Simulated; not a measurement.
**SnO2 (P4_2/mnm):Ga_Sn, thermodynamic levels from a 72-atom cell**

Aim: at which Fermi levels does Ga_Sn in SnO2 (P4_2/mnm) change its charge? The model is a cell of 72 host atoms with 1 Sn taken out and 1 Ga put in.

Main program and level: unnamed code; place-levels on r2SCAN runs: charge-transition levels and formation energies with image-charge correction and potential alignment at the atomic sites; PAW set soft_1.

The experiments to compare with:

For SnO2, rutile (bulk crystal), “Study on the Photocatalytic Properties of Flower-Shaped SnO2” (2022, pmc:9565917) quotes earlier work: band gap (experimental gap quoted from earlier work) 3.6 eV [literature value quoted in passing in the paper's theory part; sample, method and …].

**1. Starting point**

The cell holds 72 atoms: 23 Sn, 48 O and 1 Ga. Its edges and angles: a = 9.516 Å, b = 9.516 Å, c = 9.602 Å, α = 90.0°, β = 90.0°, γ = 90.0°. It derives from SnO2 (space group P4_2/mnm). Nearest the centre at fractional (0.500, 0.500, 0.667): Ga68 at 0.00 Å, O71 at 2.06 Å, O18 at 2.06 Å, O28 at 2.07 Å, O45 at 2.07 Å, O34 at 2.07 Å, O51 at 2.07 Å, Sn62 at 3.20 Å.

Structure file:

```xyz
72
Lattice="9.5155 0.0000 0.0000 0.0000 9.5155 0.0000 0.0000 0.0000 9.6020" Properties=species:S:1:pos:R:3 pbc="T T T"
Sn    2.3789    2.3789    1.6003
Sn    0.0000    0.0000    0.0000
O     0.9233    3.8345    1.6003
O     3.8345    0.9233    1.6003
O     1.4556    1.4556    0.0000
O     3.3022    3.3022    0.0000
Sn    2.3789    2.3789    4.8010
Sn    0.0000    0.0000    3.2007
O     0.9233    3.8345    4.8010
O     3.8345    0.9233    4.8010
O     1.4556    1.4556    3.2007
O     3.3022    3.3022    3.2007
Sn    2.3789    2.3789    8.0017
Sn    0.0000    0.0000    6.4014
O     0.9233    3.8345    8.0017
O     3.8345    0.9233    8.0017
O     1.4556    1.4556    6.4014
O     3.3022    3.3022    6.4014
Sn    2.3789    7.1366    1.6003
Sn    0.0000    4.7578    0.0000
O     0.9233    8.5922    1.6003
O     3.8345    5.6810    1.6003
O     1.4556    6.2134    0.0000
O     3.3022    8.0599    0.0000
Sn    2.3789    7.1366    4.8010
Sn    0.0000    4.7578    3.2007
O     0.9233    8.5922    4.8010
O     3.8345    5.6810    4.8010
O     1.4556    6.2134    3.2007
O     3.3022    8.0599    3.2007
Sn    2.3789    7.1366    8.0017
Sn    0.0000    4.7578    6.4014
O     0.9233    8.5922    8.0017
O     3.8345    5.6810    8.0017
O     1.4556    6.2134    6.4014
O     3.3022    8.0599    6.4014
Sn    7.1366    2.3789    1.6003
Sn    4.7578    0.0000    0.0000
O     5.6810    3.8345    1.6003
O     8.5922    0.9233    1.6003
O     6.2134    1.4556    0.0000
O     8.0599    3.3022    0.0000
Sn    7.1366    2.3789    4.8010
Sn    4.7578    0.0000    3.2007
O     5.6810    3.8345    4.8010
O     8.5922    0.9233    4.8010
O     6.2134    1.4556    3.2007
O     8.0599    3.3022    3.2007
Sn    7.1366    2.3789    8.0017
Sn    4.7578    0.0000    6.4014
O     5.6810    3.8345    8.0017
O     8.5922    0.9233    8.0017
O     6.2134    1.4556    6.4014
O     8.0599    3.3022    6.4014
Sn    7.1366    7.1366    1.6003
Sn    4.7578    4.7578    0.0000
O     5.6810    8.5922    1.6003
O     8.5922    5.6810    1.6003
O     6.2134    6.2134    0.0000
O     8.0599    8.0599    0.0000
Sn    7.1366    7.1366    4.8010
Sn    4.7578    4.7578    3.2007
O     5.6810    8.5922    4.8010
O     8.5922    5.6810    4.8010
O     6.2134    6.2134    3.2007
O     8.0599    8.0599    3.2007
Sn    7.1366    7.1366    8.0017
Ga    4.7578    4.7578    6.4014
O     5.6810    8.5922    8.0017
O     8.5922    5.6810    8.0017
O     6.2134    6.2134    6.4014
O     8.0599    8.0599    6.4014
```

Known beforehand: the electronic dielectric constant, (4.60, 4.60, 4.91), and the static one, (13.48, 13.48, 10.42), from a response run on this crystal (DFPT, PBEsol) at that run's own cell.

The cell's shortest repeat is 9.5 Å.

**2. The runs of each charge state**

Levels follow from differences of total energies between charge states, each relaxed by itself.

Random displacements of about 0.05 Å break the site symmetry at the start, so that the relaxation can reach a distorted minimum if there is one. Forces are taken at one point at (¼, ¼, ¼). The cell holds 1 electron more than the neutral one, with a uniform background that keeps it neutral on the whole.

The sampling was tested on the host first: at the k-points planned (1x1x1 shifted 0.25 0.25 0.25) its energy lies 0.000 eV an atom from the dense-mesh value, under the bound of 0.02 eV set for this test; that bounds the host's error, not the defect's.

One state's input; the others differ in charge, spin, start and seed, and in occupations where the table says so.

File qm1.relax/input.yaml:

```yaml
crystal:
  lattice:
    - [4.75775154, 0.0, 0.0]
    - [0.0, 4.75775154, 0.0]
    - [0.0, 0.0, 3.20068146]
  atoms:
    - { symbol: Sn, position: [0.5, 0.5, 0.5] }
    - { symbol: Sn, position: [0.0, 0.0, 0.0] }
    - { symbol: O, position: [0.19405723, 0.80594277, 0.5] }
    - { symbol: O, position: [0.80594277, 0.19405723, 0.5] }
    - { symbol: O, position: [0.30594277, 0.30594277, 0.0] }
    - { symbol: O, position: [0.69405723, 0.69405723, 0.0] }
  supercell: [2, 2, 3]
  defects: [{ substitution: { at: 67, symbol: Ga } }]
total_charge: -1
basis:
  ecutwfc: 500
  xc_grid: 2
hamiltonian:
  xc: r2scan
  pseudopotentials: { kind: paw, paw: { folder: soft_1 } }
kpoints:
  mp_grid: { grid: [1, 1, 1], shift: [0.25, 0.25, 0.25] }
scf:
  occupations: { method: fixed }
  max_iter: 80
output:
  forces: true
  charged_corrections: { epsilon: [4.6, 4.6, 4.91], static_epsilon: [13.48, 13.48, 10.42] }
relax:
  f_tol: 0.02
  max_steps: 80
  random_displacement: { amplitude: 0.05, seed: 8776 }
checkpoint:
  write: "../qm1.relax.run"
  compress: false
  write_wavefunctions: true
  write_every: 100000
```

Launch:

```bash
$ dft run input.yaml --threads 8 --pin off --max-ram 15073MiB --backend cpu --events-out ev --progress --plain --runs-dir out
```

Defect states can disperse in a cell of this size, so the energy is taken again at a 2×2×2 shifted mesh, on the relaxed structure.

The run of this state that the levels use, under r2SCAN:

File qm1.point/input.yaml:

```yaml
crystal:
  checkpoint: "../qm1.relax.run"
  host: checkpoint
total_charge: -1
basis:
  ecutwfc: 500
  xc_grid: 2
hamiltonian:
  xc: r2scan
  pseudopotentials: { kind: paw, paw: { folder: soft_1 } }
kpoints:
  mp_grid: { grid: [2, 2, 2], shift: [0.5, 0.5, 0.5] }
scf:
  occupations: { method: fermi_dirac, width: 0.01 }
  max_iter: 80
output:
  forces: true
  eigenvalues: true
  charged_corrections:
    epsilon: [4.6, 4.6, 4.91]
    static_epsilon: [13.48, 13.48, 10.42]
    defect_position: [0.5, 0.5, 0.666667]
  eigenstates: { localisation: true }
  populations: true
  band_densities: [{ bands: [v1, v1] }, { bands: [c1, c1] }]
  write_density: true
  write_potential: true
  volumetric_format: npy
  elf: true
checkpoint:
  read: "../qm1.relax.run"
  write: "../qm1.point.run"
  compress: false
  write_wavefunctions: false
  write_every: 100000
```

Relaxations under r2SCAN at one point at (¼, ¼, ¼); times on 8 threads of Arm Neoverse V2, shared host:

```tsv
charge	moment (μB)	occupations	outcome	steps	largest displacement against the far atoms (Å)	time
−1	0	fixed	converged	4	0.05	72 s
0	1	fixed	converged	5	0.06	3.6 min
+1	0	fixed	converged	4	0.06	87 s
+1	2	fixed	converged	6	0.06	4.6 min
```

Single points under r2SCAN at a 2×2×2 shifted mesh; times on 8 threads of Arm Neoverse V2, shared host:

```tsv
charge	moment (μB)	occupations	outcome	time
−1	0	fermi-dirac	converged	87 s
0	1	fermi-dirac	converged	3.9 min
+1	0	fermi-dirac	converged	97 s
+1	2	fermi-dirac	converged	3.8 min
```

Distances (Å) from Ga68 to the nearest atoms after relaxation with r2SCAN:

```tsv
charge	moment (μB)	1.	2.	3.	4.	5.	6.
−1	0	O 2.02	O 2.02	O 2.02	O 2.02	O 2.02	O 2.02
0	1	O 2.01	O 2.01	O 2.01	O 2.01	O 2.01	O 2.01
+1	0	O 2.01	O 2.01	O 2.01	O 2.01	O 2.01	O 2.01
+1	2	O 2.00	O 2.00	O 2.00	O 2.00	O 2.00	O 2.00
```

**3. Placing the levels, r2SCAN**

A charged cell interacts with its images and the background, and its potential has another zero than the host's. place-levels removes the first by a point-charge model, screened by the static dielectric constant since the ions have relaxed around the charge, and the second by comparing potentials at atoms far from the defect.

The host is a run of the defect-free crystal in the same cutoffs, grids and k-points, so that basis and sampling errors cancel in part in the differences. The host is run in a cell of 6 atoms on a matching mesh. Its band edges are searched through the zone by a band path, so the gap is smaller than, or equal to, that on the mesh. Chemical potentials are energies per atom of Sn (alpha-Sn (diamond)) and Ga (alpha-Ga (Cmce)), run with the same functional and cutoff.

File levels.point.yaml:

```yaml
host:
  run: host.point.run
states: [qm1.point.run, q0_M1.point.run, qp1.point.run, qp1_M2.point.run]
geometry_from:
  qm1.point.run: qm1.relax.run
  q0_M1.point.run: q0_M1.relax.run
  qp1.point.run: qp1.relax.run
  qp1_M2.point.run: qp1_M2.relax.run
  host.point.run: host.relax.run
chemical_potentials:
  Sn:
    energy: -6038.703821
    dataset: <sha256 of the dataset>
  Ga:
    energy: -3790.270342
    dataset: <sha256 of the dataset>
epsilon: [4.6, 4.6, 4.91]
static_epsilon: [13.48, 13.48, 10.42]
vertical:
  - { from: qm1.point.run, to: qm1.point_neutral.run }
  - { from: qp1.point.run, to: qp1.point_neutral.run }
  - { from: qp1_M2.point.run, to: qp1_M2.point_neutral.run }
```

Launch:

```bash
$ dft place-levels levels.point.yaml -- --threads 8 --pin off --max-ram 15073MiB
```

Numbers of over 12 decimals in the logs are rounded to 6 here.

The log of the run:

```text
[... repeated set-up lines and file paths are left out, and long positions are rounded to six places ...]
(+1/0) 0.000 eV above the valence edge (-0.236 eV without the band-filling correction), 1.795 eV under the conduction edge
(0/-1) 0.106 eV above the valence edge, 1.690 eV under the conduction edge
formation energy of charge +1: +1.955 eV with the Fermi level at the valence edge
formation energy of charge 0: +1.955 eV with the Fermi level at the valence edge
formation energy of charge -1: +2.061 eV with the Fermi level at the valence edge
vertical -1 to 0: no energy, since no alignment is typed
  the change from vertical[0].from (qm1.point.run) to vertical[0].to (qm1.point_neutral.run): by its potential at epsilon [4.6, 4.6, 4.91] it stands at 0.500 0.500 0.667, with an rms radius of about 4.6 Å (2.7 2.7 2.6 Å across the planes of the cell's [...]
vertical +1 to 0: no energy, since no alignment is typed
  the change from vertical[1].from (qp1.point.run) to vertical[1].to (qp1.point_neutral.run): by its potential at epsilon [4.6, 4.6, 4.91] it is spread over the cell along a vector, with an rms radius of about 7.8 Å (4.6 4.6 4.3 Å across the planes of the [...]
vertical +1 to 0: no energy, since no alignment is typed
  the change from vertical[2].from (qp1_M2.point.run) to vertical[2].to (qp1_M2.point_neutral.run): by its potential at epsilon [4.6, 4.6, 4.91] it stands at 0.501 0.499 0.667, with an rms radius of about 5.4 Å (3.1 3.1 3.2 Å across the planes of the cell's [...]
  edges by r2scan, gap 1.795 eV; the host is sampled to repeats of 26.91 Å
  the defect's cells are sampled to repeats of 26.91 Å, like sampling
  charge +1: -169989.1257 eV with its correction of -0.136 eV, at epsilon [13.48, 13.48, 10.42], aligned at sites: -0.3077 eV, mean over 37 atomic sites at or beyond 4.76 Å from the defect at [0.5000, 0.5000, 0.6667], with +0.000000 for the charge's moments [...]
  charge 0: +0.000 eV for its dipole among its images, +0.000 omitted
  charge -1: -169971.3892 eV with its correction of +0.321 eV, at epsilon [13.48, 13.48, 10.42], aligned at sites: -0.1493 eV, mean over 37 atomic sites at or beyond 4.76 Å from the defect at [0.5000, 0.5000, 0.6667], with +0.000000 for the charge's moments [...]
  charge +1: states[3] (qp1_M2.point.run) stands 0.129 eV higher, with a moment of 2.00 μB against 0.00
  of states[2] (qp1.point.run): it parts from the run at its places by a charge that spreads by about 4.6 Å along one vector (1.6 Å or more is wide), by its potential at epsilon [4.6, 4.6, 4.91], taken for that of held ions (one typed too small widens it), [...]
  of states[1] (q0_M1.point.run): stability_check_not_made
  of states[0] (qm1.point.run): it parts from the run at its places by a charge that spreads by about 2.7 Å along one vector (1.6 Å or more is wide), by its potential at epsilon [4.6, 4.6, 4.91], taken for that of held ions (one typed too small widens it), [...]
  of states[3] (qp1_M2.point.run): it parts from the run at its places by a charge that spreads by about 3.2 Å along one vector (1.7 Å or more is wide), by its potential at epsilon [4.6, 4.6, 4.91], taken for that of held ions (one typed too small widens it), [...]
  of vertical[0].from (qm1.point.run): its displacements don't fall off away from the defect: farther atoms stand 0.01 Å off the host's places. [...]
  of vertical[0].to (qm1.point_neutral.run): its displacements don't fall off away from the defect: farther atoms stand 0.01 Å off the host's places. [...]
  of vertical[1].from (qp1.point.run): it parts from the run at its places by a charge that spreads by about 4.6 Å along one vector (1.6 Å or more is wide), by its potential at epsilon [4.6, 4.6, 4.91], taken for that of held ions (one typed too small widens [...]
  of vertical[1].to (qp1.point_neutral.run): stability_check_not_made
  of vertical[2].from (qp1_M2.point.run): its moments are held at its close (magnetization.spin_locking), by a field of 0.011 eV a Bohr magneton, and its energy and levels are of the state that this holds: a run that lets them go can end lower; [...]
  of vertical[2].to (qp1_M2.point_neutral.run): it set out from the moments of a save, which an earlier run chose (saved_moments_taken); stability_check_not_made
```

Wall time 0.48 s (8 threads of Arm Neoverse V2, shared host).

Levels between the charges placed, in eV above the valence top:

```tsv
	gap (eV)	(+1/0)	(0/−1)
r2SCAN	1.80	0.00	0.11
```

Corrections by state:

```tsv
charge	moment (μB)	image terms and alignment (eV)	band filling (eV)	ε used	over the lowest of its charge, as the program ranks them, band filling apart (eV)
+1	0.0	-0.136	-0.236	principal values (10.42, 13.48, 13.48)	0.000
0	1.0	0.000	-	-	0.000
−1	0.0	0.321	-	principal values (10.42, 13.48, 13.48)	0.000
+1	2.0	-0.117	-	principal values (10.42, 13.48, 13.48)	0.129
```

The charged structures listed were also run neutral, and place-levels reads from each pair, by the potential or the spins, how wide the charge is by which they differ; that can be the carrier of either run.

```tsv
charge	rms radius (Å)	spread where it is widest against the cell (Å)	wide from (Å)	reading
+1	7.8	4.60	1.65	wide
−1	4.6	2.71	1.65	wide
```

The neutral runs of these pairs need not share the spin of the lowest neutral state, and very wide values only mean spread over the cell.

From the program's caveats on the states, each cut to its opening words:

- charge +1: it parts from the run at its places by a charge that spreads by about 4.6 Å along one vector (1.6 Å or more is wide), by its potential at epsilon [4.6, 4.6, [...]
- charge +1: a band-filling correction moves a carrier to the host's band edge, which changes its energy by -0.236 eV
- charge 0 (1 μB), +1 (2 μB): flagged: stability check not made
- charge −1: it parts from the run at its places by a charge that spreads by about 2.7 Å along one vector (1.6 Å or more is wide), by its potential at epsilon [4.6, 4.6, [...]
- charge −1: its displacements don't fall off away from the defect: farther atoms stand 0.01 Å off the host's places
- charge +1 (2 μB): it parts from the run at its places by a charge that spreads by about 3.2 Å along one vector (1.7 Å or more is wide), by its potential at epsilon [4.6, 4.6, [...]
- charge +1 (2 μB): its moments are held at its close (magnetization.spin_locking), by a field of 0.011 eV a Bohr magneton, and its energy and levels are of the state that this [...]

The host's formation energy from the elements is -1.867 eV per atom; it sets how far the chemical potentials can move.

Limit set by the element alone; other compounds of these elements are not counted. Chemical potentials from the elements' reference states: O 0.00 eV, Sn -5.60 eV, Ga 0.00 eV. Formation energy by charge state (O-rich; gap 1.80 eV):

```tsv
charge	at valence top (eV)	at conduction bottom (eV)	correction included (eV)
+1	-3.65	-1.85	-0.37
0	-3.65	-3.65	0.00
−1	-3.54	-5.34	0.32
```

| Fermi level (eV) | lowest formation energy (eV) |
| --- | --- |
| 0.00 | -3.65 |
| 0.16 | -3.70 |
| 0.33 | -3.87 |
| 0.49 | -4.03 |
| 0.65 | -4.19 |
| 0.82 | -4.36 |
| 0.98 | -4.52 |
| 1.14 | -4.68 |
| 1.31 | -4.85 |
| 1.47 | -5.01 |
| 1.63 | -5.17 |
| 1.80 | -5.34 |

Limit set by the element alone; other compounds of these elements are not counted. Chemical potentials from the elements' reference states: Sn 0.00 eV, O -2.80 eV, Ga 0.00 eV. Formation energy by charge state (Sn-rich; gap 1.80 eV):

```tsv
charge	at valence top (eV)	at conduction bottom (eV)	correction included (eV)
+1	1.95	3.75	-0.37
0	1.95	1.95	0.00
−1	2.06	0.27	0.32
```

```
Fermi level (eV)  lowest formation energy (eV)
            0.00                          1.95
            0.16                          1.90
            0.33                          1.73
            0.49                          1.57
            0.65                          1.41
            0.82                          1.25
            0.98                          1.08
            1.14                          0.92
            1.31                          0.75
            1.47                          0.59
            1.63                          0.43
            1.80                          0.27
```

**4. Effect of the sampling**

The relaxations' own energies give the levels at their sampling, for comparison.

File levels.relax_mesh.yaml:

```yaml
host:
  run: host.relax.run
states: [qm1.relax.run, q0_M1.relax.run, qp1.relax.run, qp1_M2.relax.run]
chemical_potentials:
  Sn:
    energy: -6038.703821
    dataset: <sha256 of the dataset>
  Ga:
    energy: -3790.270342
    dataset: <sha256 of the dataset>
```

Launch:

```bash
$ dft place-levels levels.relax_mesh.yaml -- --threads 8 --pin off --max-ram 15073MiB
```

The log of the run:

```text
[...]
(0/-1) 0.107 eV above the valence edge, 1.689 eV under the conduction edge
formation energy of charge +1: +1.953 eV with the Fermi level at the valence edge
formation energy of charge 0: +1.953 eV with the Fermi level at the valence edge
formation energy of charge -1: +2.060 eV with the Fermi level at the valence edge
  edges by r2scan, gap 1.795 eV; the host is sampled to repeats of 13.46 Å
[... the lines on each state left out ...]
```

Run time: 0.13 s. Hardware: 8 threads.

Levels between neighbouring charges, in eV above the valence top:

```tsv
	gap (eV)	(+1/0)	(0/−1)
one point at (¼, ¼, ¼)	1.80	0.00	0.11
a 2×2×2 shifted mesh	1.80	0.00	0.11
```

Going from one point at (¼, ¼, ¼) to a 2×2×2 shifted mesh moves the levels that carry no band-filling term by up to 0.00 eV and formation energies against the elements by up to 0.00 eV; band-filling terms, which differ between samplings, are in these energies.

**5. Outcome**

* gap of the host: 1.80 eV (r2SCAN)
* level (plus 1/0): 0.00 eV above the valence top (-0.24 eV above the valence top without the band-filling term)
* level (0/minus 1): 0.11 eV above the valence top
* lowest of the charges placed, just above the valence top (0.02 eV): 0
* lowest of the charges placed, just below the conduction bottom (0.02 eV): −1
* lowest formation energy at mid-gap of the charges run, O-rich: -4.44 eV
* lowest formation energy at mid-gap of the charges run, Sn-rich: 1.16 eV

Of the charges placed (−1, 0 and +1), the lowest changes at 0.11 eV (0/−1) above the valence top, in a gap of 1.80 eV. (0/−1) lies nearer to a band edge than the share of the finite-size correction in it (0.32 eV), and that correction holds for a localised charge alone. (0/−1) lies 0.11 eV from a band edge, less than the doubt on such levels. Charges below −1 were not placed, so these runs say nothing of levels that involve them. States placed: +1 at 0 μB and 2 μB; 0 at 1 μB; −1 at 0 μB. Other spin states or structures, where not listed, weren't placed. The program finds carriers beyond a band edge of the host and adds a band-filling term at charge +1 (-0.24 eV); steps to such a charge show no bound level, and a defect level inside a band would be read the same way. Ga is taken at its element; compounds, which aren't counted here, bound the chemical potentials and would shift these formation energies. The lowest formation energy (O-rich) is negative across the gap, so the defect would form by itself: these chemical potentials lie beyond what competing compounds allow, or the host is unstable against it. Going from one point at (¼, ¼, ¼) to a 2×2×2 shifted mesh moves the levels that carry no band-filling term by up to 0.00 eV and formation energies against the elements by up to 0.00 eV; band-filling terms, which differ between samplings, are in these energies. What this leaves open: r2SCAN makes the gap too small and tends to spread out bound carriers; where a gas molecule sets a chemical potential or the host's formation energy, its binding is uncorrected; spin–orbit coupling, which can matter with heavy atoms, is left out.

Calculation against experiment:

| quantity | measured | r2SCAN |
| --- | --- | --- |
| band gap (least gap of the host) (eV) | 3.6 | 1.80 (-1.80 eV) |

Measured values from pmc:9565917 (2022).

Verdict: The band gap is off by -1.80 eV. Local and semilocal functionals usually give gaps below the measured ones. Spin-orbit coupling, left out here, can change the gap with such heavy elements. Zero-point and thermal motion shift the measured gap.

[Logs are printed without paths, hosts, clocks, repeated set-up lines and the standing remarks that a program may print on its own settings, such as how far it seeks lower states.]

[Hosts, paths, dates, database ids (printed as entryN), source tags and the programs' standing remarks are cut or masked in the printed files.]

[Where a table of states has a column of steps, it counts the stored structures, which are thinned; the runs took as many ionic steps or more.]

[A defect's name tells the site on which it was built; relaxed atoms can leave that site.]

[For some hosts the program warned that the k-mesh of the response run may be too coarse for force constants and the static dielectric constant; such warnings are not shown here.]
